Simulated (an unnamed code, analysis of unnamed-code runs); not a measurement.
**Reproducing a measured charge-transition level: interstitial Mn in Si**

Subject: interstitial Mn in Si. Wanted: its charge-transition level, in one set-up (PBE, 32-site cell, PBE lattice, 420 eV, k: the zone centre alone). The model is a cell of 32 host atoms with 1 Mn put in. The level is the Fermi energy at which two charge states have equal formation energy, after a correction for the images of the charge.

**The experiment.** (+1/0) level below the conduction-band bottom: 0.42 eV, by DLTS (quoted in “Electronic structure of transition-atom impurities in semiconductors: Substitutional 3d impurities in silicon”, 1983, A. Zunger and U. Lindefelt, quoting earlier work (1981)). The runs below try to reproduce this.

Program: the unnamed code. Level of theory: plane-wave PAW DFT, PBE; relaxation of all atoms of a defect supercell. Results are calculated unless marked as measured.

Most raw output is cut from this account.

## Step 1: The starting structure

The cell holds 33 atoms: 32 Si and 1 Mn. Its edges and angles: a = 9.474 Å, b = 9.474 Å, c = 9.474 Å, α = 109.5°, β = 109.5°, γ = 109.5°. It derives from Si (space group Fd-3m). Nearest the centre at fractional (0.250, 0.250, 0.250): Mn33 at 0.00 Å, Si6 at 2.37 Å, Si5 at 2.37 Å, Si2 at 2.37 Å, Si11 at 2.37 Å, Si21 at 2.73 Å, Si18 at 2.73 Å, Si17 at 2.73 Å. The cell carries charge +1.

The host's primitive cell comes from a first run (plane-wave PAW DFT, PBE; relaxation of the host's cell and atoms): vectors of 3.868, 3.868 and 3.868 Å. That is 20.46 Å³ an atom, 2.2 % over the diffraction cell's volume. The supercell is built on it.

## Step 2: Relaxation, charge +1

Every later number rests on the structure around the defect, so the atoms are relaxed at the host's lattice first.

Contents of relax0/input.yaml:

```yaml
relax:
  f_tol: 0.02
  max_steps: 80
  random_displacement: { amplitude: 0.02, seed: 775 }
crystal:
  lattice:
    - [-5.46978324, 5.46978324, 5.46978324]
    - [5.46978324, -5.46978324, 5.46978324]
    - [5.46978324, 5.46978324, -5.46978324]
  atoms:
    - { symbol: Si, position: [0.0, 0.0, 0.5] }
    - { symbol: Si, position: [0.0, 0.25, 0.25] }
    - { symbol: Si, position: [0.0, 0.5, 0.0] }
    - { symbol: Si, position: [0.0, 0.75, 0.75] }
    - { symbol: Si, position: [0.25, 0.0, 0.25] }
    - { symbol: Si, position: [0.25, 0.25, 0.0] }
    - { symbol: Si, position: [0.25, 0.5, 0.75] }
    - { symbol: Si, position: [0.25, 0.75, 0.5] }
    - { symbol: Si, position: [0.5, 0.0, 0.0] }
    - { symbol: Si, position: [0.5, 0.25, 0.75] }
    - { symbol: Si, position: [0.5, 0.5, 0.5] }
    - { symbol: Si, position: [0.5, 0.75, 0.25] }
    - { symbol: Si, position: [0.75, 0.0, 0.75] }
    - { symbol: Si, position: [0.75, 0.25, 0.5] }
    - { symbol: Si, position: [0.75, 0.5, 0.25] }
    - { symbol: Si, position: [0.75, 0.75, 0.0] }
    - { symbol: Si, position: [0.0, 0.0, 0.25] }
    - { symbol: Si, position: [0.0, 0.25, 0.0] }
    - { symbol: Si, position: [0.0, 0.5, 0.75] }
    - { symbol: Si, position: [0.0, 0.75, 0.5] }
    - { symbol: Si, position: [0.25, 0.0, 0.0] }
    - { symbol: Si, position: [0.25, 0.25, 0.75] }
    - { symbol: Si, position: [0.25, 0.5, 0.5] }
    - { symbol: Si, position: [0.25, 0.75, 0.25] }
    - { symbol: Si, position: [0.5, 0.0, 0.75] }
    - { symbol: Si, position: [0.5, 0.25, 0.5] }
    - { symbol: Si, position: [0.5, 0.5, 0.25] }
    - { symbol: Si, position: [0.5, 0.75, 0.0] }
    - { symbol: Si, position: [0.75, 0.0, 0.5] }
    - { symbol: Si, position: [0.75, 0.25, 0.25] }
    - { symbol: Si, position: [0.75, 0.5, 0.0] }
    - { symbol: Si, position: [0.75, 0.75, 0.75] }
    - { symbol: Mn, position: [0.25, 0.25, 0.25], spin: 4.0 }
  host:
    repeats: [1, 1, 1]
    atoms:
      - { symbol: Si, position: [0.0, 0.0, 0.5] }
      - { symbol: Si, position: [0.0, 0.25, 0.25] }
      # ... 30 more atoms of the perfect host
total_charge: 1
basis:
  ecutwfc: 420
  xc_grid: 2
hamiltonian:
  xc: pbe
kpoints:
  mp_grid: { grid: [1, 1, 1] }
magnetization:
  spin_polarized: true
  initial_magnetization: 4
  spin_locking: { lock_magnetization: hard }
scf:
  occupations: { method: fermi_dirac, width: 0.01 }
  max_iter: 60
output:
  forces: true
  charged_corrections:
    epsilon: 12.98
    static_epsilon: 12.98
    defect_position: [0.25, 0.25, 0.25]
  eigenvalues: true
checkpoint:
  write: "../relax0.run"
  compress: false
  write_wavefunctions: true
  write_every: 100000
```

Launch:

```console
dft run input.yaml --threads 2 --pin off --max-ram 4710MiB --backend cpu --events-out ev --progress --plain --runs-dir out
```

The job ended after 2 min (2 threads of Arm Neoverse V2, shared host; peak memory 0.82 GiB; 3.8 min of CPU time).

The run converged, but on settings that a careful run would not use, so its numbers are not the defect's.

## Step 3: Relaxation, charge 0

Contents of relax1/input.yaml:

```yaml
relax:
  f_tol: 0.02
  max_steps: 80
  random_displacement: { amplitude: 0.02, seed: 775 }
crystal:
  lattice:
    - [-5.46978324, 5.46978324, 5.46978324]
    - [5.46978324, -5.46978324, 5.46978324]
    - [5.46978324, 5.46978324, -5.46978324]
  atoms:
    - { symbol: Si, position: [0.0, 0.0, 0.5] }
    - { symbol: Si, position: [0.0, 0.25, 0.25] }
[... 2 atom lines left out ...]
    - { symbol: Si, position: [0.25, 0.0, 0.25] }
    - { symbol: Si, position: [0.25, 0.25, 0.0] }
[... 4 atom lines left out ...]
    - { symbol: Si, position: [0.5, 0.5, 0.5] }
[... 1 atom line left out ...]
    - { symbol: Si, position: [0.75, 0.0, 0.75] }
[... 3 atom lines left out ...]
    - { symbol: Si, position: [0.0, 0.0, 0.25] }
    - { symbol: Si, position: [0.0, 0.25, 0.0] }
[... 2 atom lines left out ...]
    - { symbol: Si, position: [0.25, 0.0, 0.0] }
[... 1 atom line left out ...]
    - { symbol: Si, position: [0.25, 0.5, 0.5] }
[... 2 atom lines left out ...]
    - { symbol: Si, position: [0.5, 0.25, 0.5] }
    - { symbol: Si, position: [0.5, 0.5, 0.25] }
[... 5 atom lines left out ...]
    - { symbol: Mn, position: [0.25, 0.25, 0.25], spin: 3.0 }
  host:
    repeats: [1, 1, 1]
    atoms:
      - { symbol: Si, position: [0.0, 0.0, 0.5] }
      - { symbol: Si, position: [0.0, 0.25, 0.25] }
      # ... 30 more atoms of the perfect host
basis:
  ecutwfc: 420
  xc_grid: 2
hamiltonian:
  xc: pbe
kpoints:
  mp_grid: { grid: [1, 1, 1] }
magnetization:
  spin_polarized: true
  initial_magnetization: 3
  spin_locking: { lock_magnetization: hard }
scf:
  occupations: { method: fermi_dirac, width: 0.01 }
  max_iter: 60
output:
  forces: true
  charged_corrections:
    epsilon: 12.98
    static_epsilon: 12.98
    defect_position: [0.25, 0.25, 0.25]
  eigenvalues: true
checkpoint:
  write: "../relax1.run"
  compress: false
  write_wavefunctions: true
  write_every: 100000
```

The job ended after 1.9 min (2 threads; peak memory 0.82 GiB).

The run converged, but on settings that a careful run would not use, so its numbers are not the defect's.

## Step 4: Charge-transition levels

A charged cell feels its images and has its own zero of potential; this step corrects both and places the level between the host's band edges.

This step: place-levels on PBE runs: charge-transition levels with image-charge correction and potential alignment at the atomic sites.

Contents of levels.yaml:

```yaml
host:
  run: host.relax.run
  levels_from: { run: edges.run }
states: [relax0.run, relax1.run]
```

Launch:

```console
dft place-levels levels.yaml -- --threads 2 --pin off --max-ram 4710MiB
```

The job ended after 0.1 s (2 threads).

What was changed: . The numbers above are not the defect's.

## Step 5: Outcome

This set-up is not sound: the zone centre alone in a small cell. For the record: (+1/0) level below the conduction-band bottom: computed 0.41 eV, measured 0.42 eV; 0.01 eV shallower than the measurement.

[Logs are printed without paths, hosts, clocks, repeated set-up lines and the standing remarks that a program may print on its own settings, such as how far it seeks lower states.]

[Hosts, paths, dates, database ids (printed as entryN), source tags and the programs' standing remarks are cut or masked in the printed files.]

[For some hosts the program warned that the k-mesh of the response run may be too coarse for force constants and the static dielectric constant; such warnings are not shown here.]
